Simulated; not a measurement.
## Collinear magnetic orders of EuNiGe3: cost of one run

LDA with U = 7.8 eV on Eu f; plane-wave spin-polarised DFT, collinear, default PAW files, self-consistent single point. The cell holds 10 atoms.

The cell is doubled to 10 atoms to hold this order.

Input file input.yaml:

```yaml
crystal:
  lattice:
    - [-2.16576158, 2.16576158, 4.90647987]
    - [4.33152316, -4.33152316, 9.81295974]
    - [2.16576158, 2.16576158, -4.90647987]
  atoms:
    - { symbol: Eu, position: [0.00163299, 0.000816495, 0.0], spin: 7.0 }
    - { symbol: Eu, position: [0.00163299, 0.500816495, 0.0], spin: -7.0 }
    - { symbol: Ni, position: [0.34593768, 0.17296884, 0.0], spin: 1.0 }
    - { symbol: Ni, position: [0.34593768, 0.67296884, 0.0], spin: -1.0 }
    - { symbol: Ge, position: [0.24737291, 0.373686455, 0.5] }
    - { symbol: Ge, position: [0.24737291, 0.873686455, 0.5] }
    - { symbol: Ge, position: [0.74737291, 0.123686455, 0.5] }
    - { symbol: Ge, position: [0.74737291, 0.623686455, 0.5] }
    - { symbol: Ge, position: [0.58318451, 0.291592255, 0.0] }
    - { symbol: Ge, position: [0.58318451, 0.791592255, 0.0] }
magnetization:
  spin_polarized: true
kpoints:
  mp_grid: { grid: [12, 6, 12] }
hamiltonian:
  xc: lda
  hubbard:
    sites: [{ species: Eu, l: f, u_eff: 7.8 }]
    projectors: ortho-atomic
scf:
  occupations: { method: fermi_dirac, width: 0.1 }
  lower_state_search: "off"
checkpoint:
  write: ground.run
  compress: false
  write_wavefunctions: false
  write_every: 100000
```

The run is started by

```console
$ dft run input.yaml --threads 4 --pin off --max-ram 8192MiB --backend cpu --events-out ev --progress --plain --runs-dir out
```

The cutoff in use is 420 eV. For reference, a run of the same kind (5 atoms, 163 k-points, 51 bands, 1,761 plane waves and two spins; 17 SCF cycles) took 62 s and 1.5 GiB on the same hardware.

Q: Estimate wall time and peak memory on 4 threads of Intel Xeon at 2.60GHz (Ice Lake), shared host.

A cutoff of 420 eV is a sphere of radius 10.5 Å⁻¹, so a cell of 184 Å³ holds about V·G³/6π² = 3,598 plane waves. Symmetry cuts the 12×6×12 mesh from 864 to 242 points. The run has 242 k-points, 102 bands, 3,569 plane waves and two spins. Taking the work of a cycle as k-points × spins × bands × plane waves, that is 6 times the reference, or 6.2 min at the reference's 17 cycles. The run needed as many. One copy of the wavefunctions takes 2.6 GiB at 16 bytes a coefficient, against 0.44 GiB in the reference; grids, projectors and work arrays come on top. Measured: about 2.8 min, with a peak of 5.9 GiB. The run was quicker than this simple count says.

[Logs and program files are shortened in this print: banners, set-up blocks, solver, clock and traceback lines can be left out without a mark of their own.]

[Logs are printed without paths, hosts, clocks, repeated set-up lines and the standing remarks that a program may print on its own settings, such as how far it seeks lower states.]

[Hosts, paths, dates, database ids (printed as entryN), source tags and the programs' standing remarks are cut or masked in the printed files.]

[Where a cell is said to come from a database of computed structures, the database is the Materials Project.]
